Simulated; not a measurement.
## Os (P6_3/mmc, 2 atoms in the cell): from the cell to its phonons

Task: relax Os (P6_3/mmc, 2 atoms in the cell), then find its harmonic phonons.

Main program and level: unnamed code; DFT PBEsol, scalar-relativistic, plane waves, PAW.

## Step 1: The structure

The structure is hexagonal, space group P6_3/mmc (No. 194). Conventional cell: a = 2.734 Å, b = 2.734 Å, c = 4.320 Å, α = 90.00°, β = 90.00°, γ = 120.00°. Nearest to Os lie 12 Os at 2.68 to 2.73 Å.

## Step 2: Bringing the structure to rest

Harmonic phonons are second derivatives at a point where the forces vanish, and they are wanted at zero stress, so atoms and cell are relaxed first.

Contents of input.yaml:

```yaml
crystal:
  lattice:
    - [2.7341, 0.0, 0.0]
    - [-1.36705, 2.3678000565, 0.0]
    - [0.0, 0.0, 4.3197]
  atoms:
    - { symbol: Os, position: [0.3333333333, 0.6666666667, 0.25] }
    - { symbol: Os, position: [0.6666666667, 0.3333333333, 0.75] }
kpoints:
  mp_grid: { grid: [21, 21, 12] }
hamiltonian:
  xc: pbesol
scf:
  occupations: { method: gaussian, width: 0.1 }
output:
  forces: true
  stress: true
  eigenvalues: true
  write_density: true
  write_potential: true
  elf: true
  volumetric_format: npy
relax:
  adjacent_minimum: "off"
  f_tol: 0.005
  max_steps: 80
  cell: { stress_tol: 0.05 }
```

Command:

```console
$ dft run input.yaml --threads 4 --pin off --max-ram 14336MiB --backend cpu --events-out ev --progress --plain --runs-dir out
```

Numbers of over 12 decimals in the logs are rounded to 6 here.

The program printed:

```text
Engine: dft, aarch64-unknown-linux-gnu
Pseudopotentials: kind: paw
Pseudopotential: Os, paw, valence charge 16, recommended cutoff 420 eV (normal), Os.paw
Functional definition: PBEsol
  exchange = pbesol_x
  correlation = pbesol_c
Crystal: 2 atoms, lattice volume = 27.965 Å³
Basis set: ecut = 420 eV, 537 PW (Γ), exchange–correlation on 40×40×60 points (8 copies of the dense FFT grid, shifted against one another)
Bands: 20, of which v1, the nominal top of the filled ones, is band 16 counted from 1 (15 counted from 0)
Symmetry: 24 space group operations
Space group: P63/mmc (ITA 194), of the structure as read, at distance tolerance 3.0e-5 Å
k-points: 336 of 5292
Non-local potential: Os, projectors of the file, l = 0: 3, l = 1: 2, l = 2: 2, l = 3: 1
PAW form: soft (Blöchl's): semilocal exchange-correlation on the pseudo side does not see the compensation charge
PAW frozen core: Os, regenerated for the run's functional, and the local potential with it (the file was generated under x = pbe(κ = 0.804, μ = 0.219515), c = pbe(β = 0.066725))
PAW one-centre angular grid: Os, 590 points (default); XC on 64 Gauss nodes
Initial density: superposition of atomic densities (neutral atoms: chi_scale 0, normalization atom), corrected by the library's trained network
Initial wavefunctions: pseudopotential atomic-orbital guess
Functional: x = pbesol(κ = 0.804, μ = 0.123457), c = pbesol(β = 0.046)
SCF iter   1: F=—  HF=-22502.120812 eV  |F-HF|=—  |Δ(HF+E_count)|=         —  Δρ=1.09e-2  dr2=1.58e-2  ethr=1.77e-3  ⟨swp⟩=4.7  Hψ=26153  notcnv=0
preconditioner: auto → none  [metal: Δε(μ)=0.010 eV  Ē_g=6.895 eV  σ=0.100 eV  W_gap=0.06  n_scr=8 (ndim 8)  ℏωp=28.1 eV  f_vac=0.000  D(μ)=1.39/eV (n_scr^D=10)  sad-step TF]
SCF iter   2: F=—  HF=-22502.120044 eV  |F-HF|=—  |Δ(HF+E_count)|=   7.68e-4  Δρ=6.15e-3  dr2=4.91e-3  ethr=4.94e-5  ⟨swp⟩=1.1  Hψ=9557  notcnv=0
SCF iter   3: F=—  HF=-22502.119724 eV  |F-HF|=—  |Δ(HF+E_count)|=   3.19e-4  Δρ=3.01e-4  dr2=1.55e-5  ethr=1.53e-5  ⟨swp⟩=2.0  Hψ=9194  notcnv=0
SCF iter   4: F=—  HF=-22502.119742 eV  |F-HF|=—  |Δ(HF+E_count)|=   1.81e-5  Δρ=4.80e-5  dr2=5.45e-7  ethr=4.86e-8  ⟨swp⟩=2.1  Hψ=9538  notcnv=0
iter 5 did not close the SCF: its close was put off for the readings that it lacked (scf_convergence_deferred on its scf_iter line)
SCF iter   5: F=-22502.119742 eV  HF=-22502.119742 eV  |F-HF|=3.93e-9  |Δ(HF+E_count)|=   1.58e-7  Δρ=6.66e-6  dr2=8.14e-9  ethr=1.70e-9  ⟨swp⟩=2.0  Hψ=9345  notcnv=0
SCF iter   6: F=-22502.119742 eV  HF=-22502.119742 eV  |F-HF|=1.75e-10  |Δ(HF+E_count)|=   1.43e-9  Δρ=1.39e-6  dr2=3.06e-10  ethr=2.54e-11  ⟨swp⟩=5.4  Hψ=36326  notcnv=0
SCF 1 converged in 6 iterations: F = -22502.119742 eV  dr2 = 3.06e-10
  greatest PAW one-centre occupation: 1.000 electrons in one spin orbital (limit 2), on the Os atom at site 1 (counted from 0), in its partial waves of l = 0
relax step   1: F+E_penalty+E_count = -22502.11974214 eV  Δ(F+E_penalty+E_count) = +0.000e0 eV  max|allowed force component| = 1.619e-16 eV/Å  Δτ_max = 0.0000 Å  P = -2.774 GPa  Ω = 27.965 Å³  (6 SCF iters, dr2 threshold 1.00e-7 eV, accepted)
Crystal: 2 atoms, lattice volume = 27.408 Å³
Initial density: handed on by an earlier stage of this run
Initial wavefunctions: those handed on with the density
iter 1 solved again at ethr=2.14e-7 eV; its pass at ethr=3.10e-3 eV (dr2=6.86e-5 eV) is discarded
SCF iter   1: F=—  HF=-22502.114469 eV  |F-HF|=—  |Δ(HF+E_count)|=         —  Δρ=8.83e-4  dr2=7.60e-5  ethr=2.14e-7  ⟨swp⟩=2.5  Hψ=39390  notcnv=0
preconditioner: auto → none  [metal: Δε(μ)=0.005 eV  Ē_g=7.056 eV  σ=0.100 eV  W_gap=0.03  n_scr=8 (ndim 8)  ℏωp=28.4 eV  f_vac=0.000  D(μ)=1.39/eV (n_scr^D=10)]
SCF iter   2: F=—  HF=-22502.114522 eV  |F-HF|=—  |Δ(HF+E_count)|=   5.29e-5  Δρ=4.20e-4  dr2=1.51e-5  ethr=2.14e-7  ⟨swp⟩=1.0  Hψ=6720  notcnv=0
iter 3 did not close the SCF: its close was put off for the readings that it lacked (scf_convergence_deferred on its scf_iter line)
SCF iter   3: F=-22502.114536 eV  HF=-22502.114536 eV  |F-HF|=8.12e-9  |Δ(HF+E_count)|=   1.39e-5  Δρ=2.34e-5  dr2=8.02e-8  ethr=4.73e-8  ⟨swp⟩=1.0  Hψ=6793  notcnv=0
iter 4 did not close the SCF: its close was put off for the readings that it lacked (scf_convergence_deferred on its scf_iter line)
SCF iter   4: F=-22502.114536 eV  HF=-22502.114536 eV  |F-HF|=1.67e-10  |Δ(HF+E_count)|=   3.27e-8  Δρ=5.30e-6  dr2=1.97e-9  ethr=2.51e-10  ⟨swp⟩=2.0  Hψ=11550  notcnv=0
iter 5 did not close the SCF: its close was put off for the readings that it lacked (scf_convergence_deferred on its scf_iter line)
SCF iter   5: F=-22502.114536 eV  HF=-22502.114536 eV  |F-HF|=0.00e0  |Δ(HF+E_count)|=  3.86e-10  Δρ=7.93e-7  dr2=4.14e-11  ethr=6.15e-12  ⟨swp⟩=2.1  Hψ=9168  notcnv=0
SCF iter   6: F=-22502.114536 eV  HF=-22502.114536 eV  |F-HF|=1.46e-11  |Δ(HF+E_count)|=  1.46e-11  Δρ=9.87e-8  dr2=1.71e-12  ethr=1.00e-12  ⟨swp⟩=4.1  Hψ=28402  notcnv=0
SCF 2 converged in 6 iterations: F = -22502.114536 eV  dr2 = 1.71e-12
relax step   2: F+E_penalty+E_count = -22502.11453578 eV  Δ(F+E_penalty+E_count) = +5.206e-3 eV  max|allowed force component| = 1.434e-16 eV/Å  Δτ_max = 0.0000 Å  P = +6.087 GPa  Ω = 27.408 Å³  energy of the carried Pulay correction = +2.552e-4 eV  (6 SCF iters, dr2 threshold 2.00e-7 eV, rejected (line search))
Crystal: 2 atoms, lattice volume = 27.788 Å³
iter 1 solved again at ethr=1.09e-7 eV; its pass at ethr=3.10e-3 eV (dr2=3.49e-5 eV) is discarded
SCF iter   1: F=—  HF=-22502.121376 eV  |F-HF|=—  |Δ(HF+E_count)|=         —  Δρ=5.98e-4  dr2=3.46e-5  ethr=1.09e-7  ⟨swp⟩=2.8  Hψ=39059  notcnv=0
preconditioner: auto → none  [metal: Δε(μ)=0.002 eV  Ē_g=6.928 eV  σ=0.100 eV  W_gap=0.01  n_scr=8 (ndim 8)  ℏωp=28.2 eV  f_vac=0.000  D(μ)=1.41/eV (n_scr^D=10)]
SCF iter   2: F=—  HF=-22502.121414 eV  |F-HF|=—  |Δ(HF+E_count)|=   3.78e-5  Δρ=2.85e-4  dr2=7.10e-6  ethr=1.08e-7  ⟨swp⟩=1.0  Hψ=6720  notcnv=0
SCF iter   3: F=—  HF=-22502.121417 eV  |F-HF|=—  |Δ(HF+E_count)|=   3.71e-6  Δρ=1.38e-5  dr2=2.82e-8  ethr=2.22e-8  ⟨swp⟩=1.0  Hψ=6780  notcnv=0
SCF iter   4: F=—  HF=-22502.121417 eV  |F-HF|=—  |Δ(HF+E_count)|=   6.69e-7  Δρ=3.50e-6  dr2=8.90e-10  ethr=8.82e-11  ⟨swp⟩=2.1  Hψ=11670  notcnv=0
iter 5 did not close the SCF: its close was put off for the readings that it lacked (scf_convergence_deferred on its scf_iter line)
SCF iter   5: F=-22502.121417 eV  HF=-22502.121417 eV  |F-HF|=1.09e-11  |Δ(HF+E_count)|=  1.49e-10  Δρ=5.51e-7  dr2=1.87e-11  ethr=2.78e-12  ⟨swp⟩=2.1  Hψ=9175  notcnv=0
SCF iter   6: F=-22502.121417 eV  HF=-22502.121417 eV  |F-HF|=3.64e-12  |Δ(HF+E_count)|=    0.00e0  Δρ=6.69e-8  dr2=7.83e-13  ethr=1.00e-12  ⟨swp⟩=4.0  Hψ=28265  notcnv=0
SCF 3 converged in 6 iterations: F = -22502.121417 eV  dr2 = 7.83e-13
relax step   3: F+E_penalty+E_count = -22502.12141660 eV  Δ(F+E_penalty+E_count) = -1.674e-3 eV  max|allowed force component| = 1.527e-16 eV/Å  Δτ_max = 0.0000 Å  P = -0.071 GPa  Ω = 27.788 Å³  energy of the carried Pulay correction = +8.041e-5 eV  (6 SCF iters, accepted)
[...]
relax step   4: F+E_penalty+E_count = -22502.12141981 eV  Δ(F+E_penalty+E_count) = -3.213e-6 eV  max|allowed force component| = 3.932e-16 eV/Å  Δτ_max = 0.0000 Å  P = +0.001 GPa  Ω = 27.784 Å³  energy of the carried Pulay correction = +8.252e-5 eV  (6 SCF iters, accepted)
Initial wavefunctions: pseudopotential atomic-orbital guess (no wavefunctions were taken with the density)
iter 1 solved again at ethr=8.02e-9 eV; its pass at ethr=3.10e-3 eV (dr2=2.57e-6 eV) is discarded
SCF iter   1: F=—  HF=-22502.121318 eV  |F-HF|=—  |Δ(HF+E_count)|=         —  Δρ=1.90e-5  dr2=1.58e-8  ethr=8.02e-9  ⟨swp⟩=3.5  Hψ=47538  notcnv=0
SCF iter   2: F=—  HF=-22502.121336 eV  |F-HF|=—  |Δ(HF+E_count)|=   1.79e-5  Δρ=8.86e-6  dr2=3.05e-9  ethr=4.94e-11  ⟨swp⟩=2.4  Hψ=11509  notcnv=0
SCF iter   3: F=—  HF=-22502.121336 eV  |F-HF|=—  |Δ(HF+E_count)|=  2.44e-10  Δρ=6.82e-7  dr2=3.06e-11  ethr=9.54e-12  ⟨swp⟩=2.7  Hψ=10537  notcnv=0
iter 4 did not close the SCF: its close was put off for the readings that it lacked (scf_convergence_deferred on its scf_iter line)
SCF iter   4: F=-22502.121336 eV  HF=-22502.121336 eV  |F-HF|=1.46e-11  |Δ(HF+E_count)|=  7.28e-12  Δρ=1.57e-7  dr2=1.45e-12  ethr=1.00e-12  ⟨swp⟩=1.0  Hψ=6720  notcnv=0
iter 5 did not close the SCF: its close was put off for the readings that it lacked (scf_convergence_deferred on its scf_iter line)
SCF iter   5: F=-22502.121336 eV  HF=-22502.121336 eV  |F-HF|=1.09e-11  |Δ(HF+E_count)|=  3.64e-12  Δρ=1.66e-8  dr2=5.94e-14  ethr=1.00e-12  ⟨swp⟩=1.0  Hψ=6720  notcnv=0
iter 6 did not close the SCF: its close was put off for the readings that it lacked (scf_convergence_deferred on its scf_iter line)
SCF iter   6: F=-22502.121336 eV  HF=-22502.121336 eV  |F-HF|=0.00e0  |Δ(HF+E_count)|=  3.64e-12  Δρ=2.23e-9  dr2=3.09e-16  ethr=1.00e-12  ⟨swp⟩=1.0  Hψ=6720  notcnv=0
iter 7 did not close the SCF: its close was put off for the readings that it lacked (scf_convergence_deferred on its scf_iter line)
SCF iter   7: F=-22502.121336 eV  HF=-22502.121336 eV  |F-HF|=0.00e0  |Δ(HF+E_count)|=    0.00e0  Δρ=8.62e-10  dr2=2.20e-16  ethr=1.00e-12  ⟨swp⟩=1.0  Hψ=6720  notcnv=0
SCF iter   8: F=-22502.121336 eV  HF=-22502.121336 eV  |F-HF|=0.00e0  |Δ(HF+E_count)|=  1.46e-11  Δρ=1.55e-10  dr2=6.95e-18  ethr=1.00e-12  ⟨swp⟩=2.0  Hψ=16230  notcnv=0
SCF 5 converged in 8 iterations: F = -22502.121336 eV  dr2 = 6.95e-18
relax step   5: F+E_penalty+E_count = -22502.12133555 eV  Δ(F+E_penalty+E_count) = +8.426e-5 eV  max|allowed force component| = 3.654e-16 eV/Å  Δτ_max = 0.0000 Å  P = +0.006 GPa  Ω = 27.784 Å³  stress off target by 6.35e-3 GPa  SCF on the basis re-selected at this cell (its energy is not comparable with the rows above)  (8 SCF iters)
basis re-selected at this cell: Δ(F+E_penalty+E_count) = +8.426e-5 eV, ΔP = +0.005 GPa vs the last step (what re-selecting the basis moved, of the pressure what is left beyond the Pulay correction that the steps carried, after the strain that the cell walked since its last selection, with what the two solves' SCF thresholds leave and, on support functions, any second-order correction that the steps lacked; it is no m [...]
SCF converged after 8 iterations
Free energy (F): -22502.121336 eV
Harris-Foulkes:  -22502.121336 eV  (|F-HF|=0.00e0)
Internal energy: -22502.114288 eV  (E = F + TS)
E sigma→0 (E₀):  -22502.117812 eV
Entropy (-TS):   -0.007047 eV (-3.524 meV/atom)
Fermi energy:    26.075718 eV
--- Per-component energies (eV) ---
  E_band       = -129.095104
  E_kinetic    = 1124.824701
  E_local      = -1558.036514  (includes V_loc(G=0)·N_el)
  E_nonlocal   = 2.737323
  E_hartree    = 646.883075
  E_xc         = -530.935499
  E_vxc        = -568.151248  (∫ρ·V_xc dr)
  E_paw        = -17759.950434  (= ΣΔE_a)
  E_vpaw       = -424.235358  (= ΣTr[D̂ρ^β])
  E_aug_tail   = -0.000158  (compensation charges beyond the density's cutoff)
  E_ewald      = -4428.132648
  E_core_change = 0.495866  (= ΣΔE_core)
  E_smearing   = -0.007047  (= −TS)
  E_closure    = -0.000000  (closes the sum)
  Σ components = -22502.121336   (vs F -22502.121336, Δ=0.00e0)
--- Forces (eV/Å), atoms counted from 1 ---
  atom   1  Os     0.00000000    -0.00000000    -0.00000000
  atom   2  Os     0.00000000     0.00000000     0.00000000
  max |Σ_I F_I| component: 3.70e-17 eV/Å
--- Stress (GPa, compression-positive) ---
        0.006353      -0.000000       0.000000
        0.000000       0.006353      -0.000000
        0.000000      -0.000000       0.005434
  P = ⅓ Tr σ = 0.0060 GPa (0.060 kbar)
--- Band table (eV; the first three rows and the last of 336) ---
  k-point 0: bands = [... 12 lower, 23.2243, 23.8134, 23.8134, 24.4728, 24.4728, 26.0635, 27.7738, 27.7738]
  k-point 1: bands = [... 12 lower, 23.1719, 23.7538, 23.7538, 24.6117, 24.6117, 25.7676, 27.7883, 27.7883]
  k-point 2: bands = [... 12 lower, 23.0253, 23.5932, 23.5932, 24.9655, 24.9655, 25.0296, 27.8077, 27.8077]
  k-point 335: bands = [... 12 lower, 22.5834, 22.5834, 24.6701, 24.6701, 27.7058, 27.7058, 34.4579, 34.4579]
--- Relaxed structure (4 steps of the walk, 3 accepted, 1 SCFs on fresh bases) ---
  F+E_penalty+E_count = -22502.12133555 eV   max|allowed force component| = 3.654e-16 eV/Å   (the final SCF, on the basis selected at the relaxed cell)
  cell:  # Å, volume = 27.7838 Å³
    - [2.728729, 0, 0.0]
    - [-1.364365, 2.363149, 0]
    - [0.0, 0, 4.308645]
  atoms:
    - { symbol: Os, position: [0.333333, 0.666667, 0.25] }
    - { symbol: Os, position: [0.666667, 0.333333, 0.750000] }
```

The job ended after 9.7 s (4 threads of Arm Neoverse V2, shared host; peak memory 0.46 GiB; 37 s of CPU time).

The steps of the relaxation:

```tsv
step	energy less that of the first step (eV)	largest force component (eV/Å)	pressure (GPa)	volume (Å³)
1	0.0000	0.0000	-2.77	27.96
2	0.0052	0.0000	6.09	27.41
3	-0.0017	0.0000	-0.07	27.79
4	-0.0017	0.0000	0.00	27.78
5*	-0.0016	0.0000	0.01	27.78
```

Relaxation steps marked * repeat the geometry before them on a plane-wave basis chosen anew for their cell, so energy and pressure can jump there. Relaxation step 2 was tried and not accepted.

The run keeps the 24 symmetry operations that it works with, so distortions that break them were not tested.

```tsv
conventional cell, symmetrised	before	after	change
a (Å)	2.734	2.729	-0.2 %
b (Å)	2.734	2.729	-0.2 %
c (Å)	4.320	4.309	-0.3 %
volume (Å³/atom)	13.98	13.89	-0.6 %
```

The relaxed structure:

```xyz
2
Lattice="2.7287 0.0000 0.0000 -1.3644 2.3631 0.0000 0.0000 0.0000 4.3086" Properties=species:S:1:pos:R:3 pbc="T T T"
Os    0.0000    1.5754    1.0772
Os    1.3644    0.7877    3.2315
```

Numbers from this step:

* pressure: 0.006047 GPa
* volume per atom: 13.89 Å³
* gap on the k-mesh: 0 eV

ELF in the ac plane at fractional y = 0.333, with atoms of Os within 0.2 Å of it. It is the smooth field of the valence electrons, not physical close to the nuclei.

Values, 22 rows by 14 columns:
```
0.33 0.35 0.34 0.34 0.34 0.32 0.29 0.29 0.33 0.35 0.34 0.31 0.29 0.29
0.28 0.32 0.35 0.35 0.30 0.27 0.33 0.46 0.55 0.59 0.58 0.52 0.41 0.30
0.28 0.30 0.36 0.34 0.28 0.30 0.47 0.63 0.69 0.69 0.69 0.68 0.59 0.40
0.32 0.29 0.37 0.34 0.28 0.37 0.58 0.69 0.66 0.58 0.60 0.68 0.67 0.52
0.36 0.30 0.38 0.35 0.29 0.42 0.63 0.69 0.55 0.34 0.39 0.61 0.69 0.57
0.36 0.30 0.38 0.35 0.29 0.42 0.63 0.69 0.55 0.34 0.39 0.61 0.69 0.57
0.32 0.29 0.37 0.34 0.28 0.37 0.58 0.69 0.66 0.58 0.60 0.68 0.67 0.52
0.28 0.30 0.36 0.34 0.28 0.30 0.47 0.63 0.69 0.69 0.69 0.68 0.59 0.40
0.28 0.32 0.35 0.35 0.30 0.27 0.33 0.46 0.55 0.59 0.58 0.52 0.41 0.30
0.33 0.35 0.34 0.34 0.34 0.32 0.29 0.29 0.33 0.35 0.34 0.31 0.29 0.29
0.37 0.33 0.30 0.30 0.34 0.37 0.35 0.30 0.26 0.24 0.25 0.27 0.32 0.36
0.33 0.27 0.24 0.25 0.29 0.34 0.38 0.37 0.33 0.31 0.31 0.34 0.38 0.38
0.28 0.25 0.24 0.25 0.26 0.29 0.34 0.37 0.37 0.36 0.37 0.37 0.37 0.32
0.28 0.30 0.33 0.33 0.31 0.29 0.30 0.33 0.35 0.36 0.36 0.35 0.32 0.28
0.32 0.39 0.43 0.43 0.38 0.32 0.28 0.29 0.32 0.34 0.34 0.32 0.28 0.27
0.36 0.45 0.49 0.49 0.43 0.35 0.28 0.28 0.30 0.32 0.32 0.30 0.27 0.28
0.36 0.45 0.49 0.49 0.43 0.35 0.28 0.28 0.30 0.32 0.32 0.30 0.27 0.28
0.32 0.39 0.43 0.43 0.38 0.32 0.28 0.29 0.32 0.34 0.34 0.32 0.28 0.27
0.28 0.30 0.33 0.33 0.31 0.29 0.30 0.33 0.35 0.36 0.36 0.35 0.32 0.28
0.28 0.25 0.24 0.25 0.26 0.29 0.34 0.37 0.37 0.36 0.37 0.37 0.37 0.32
0.33 0.27 0.24 0.25 0.29 0.34 0.38 0.37 0.33 0.31 0.31 0.34 0.38 0.38
0.37 0.33 0.30 0.30 0.34 0.37 0.35 0.30 0.26 0.24 0.25 0.27 0.32 0.36
```
Columns run along a (2.7 Å), rows up along c (4.3 Å). Atoms in or near the plane, at fractional coordinates: Os at (0.67, 0.75).

Valence density in the ac plane at fractional y = 0.333, with atoms of Os within 0.2 Å of it. It is the smooth field of the valence electrons, not physical close to the nuclei.

Ten even steps from '_' (0.3 e/Å³) to '@' (7.9 e/Å³):
```
__________________....______
______________..::----::..__
____________..==**####++--..
__________..--**%%@@@@%%++::
..________..==##@@@@@@@@**--
..________..==##@@@@@@@@**--
__________..--**%%@@@@%%++::
____________..==**####++--..
______________..::----::..__
__________________....______
____________________________
____________________________
____________________________
____________________________
__........__________________
....::::..__________________
....::::..__________________
__........__________________
____________________________
____________________________
____________________________
____________________________
```
Columns run along a (2.7 Å), rows up along c (4.3 Å). Atoms in or near the plane, at fractional coordinates: Os at (0.67, 0.75).

Electrostatic potential energy in the ac plane at fractional y = 0.333, with atoms of Os within 0.2 Å of it. With pseudopotentials it is smooth inside the atoms' cores, unlike the true potential.

Values in eV, 22 rows by 14 columns:
```
 23  25  26  26  24  22  18  11   5   2   2   7  13  19
 20  24  26  25  23  17   7  -4 -12 -16 -15 -10   0  11
 14  22  25  24  20  10  -5 -17 -25 -28 -27 -23 -13   0
  8  20  23  23  17   3 -14 -25 -33 -35 -35 -31 -22  -8
  4  18  23  22  15  -1 -18 -29 -35 -35 -35 -35 -26 -13
  4  18  23  22  15  -1 -18 -29 -35 -35 -35 -35 -26 -13
  8  20  23  23  17   3 -14 -25 -33 -35 -35 -31 -22  -8
 14  22  25  24  20  10  -5 -17 -25 -28 -27 -23 -13   0
 20  24  26  25  23  17   7  -4 -12 -16 -15 -10   0  11
 23  25  26  26  24  22  18  11   5   2   2   7  13  19
 24  25  25  25  24  24  22  21  19  17  17  19  21  23
 23  22  21  22  22  23  24  24  24  24  24  24  24  24
 20  17  15  15  17  20  23  24  25  26  26  25  24  22
 14   9   6   6  10  15  20  24  25  26  26  25  23  20
  8   1  -2  -2   3  10  17  22  25  26  26  24  22  16
  4  -3  -6  -6  -1   7  15  21  24  26  25  24  20  14
  4  -3  -6  -6  -1   7  15  21  24  26  25  24  20  14
  8   1  -2  -2   3  10  17  22  25  26  26  24  22  16
 14   9   6   6  10  15  20  24  25  26  26  25  23  20
 20  17  15  15  17  20  23  24  25  26  26  25  24  22
 23  22  21  22  22  23  24  24  24  24  24  24  24  24
 24  25  25  25  24  24  22  21  19  17  17  19  21  23
```
Columns run along a (2.7 Å; values clipped at the 3rd and 97th percentile), rows up along c (4.3 Å). Atoms in or near the plane, at fractional coordinates: Os at (0.67, 0.75).

In this step the volume went from 13.98 to 13.89 Å³/atom.

(Part 1 of 2 ends here.)

[Logs are printed without paths, hosts, clocks, repeated set-up lines and the standing remarks that a program may print on its own settings, such as how far it seeks lower states.]

[Hosts, paths, dates, database ids (printed as entryN), source tags and the programs' standing remarks are cut or masked in the printed files.]
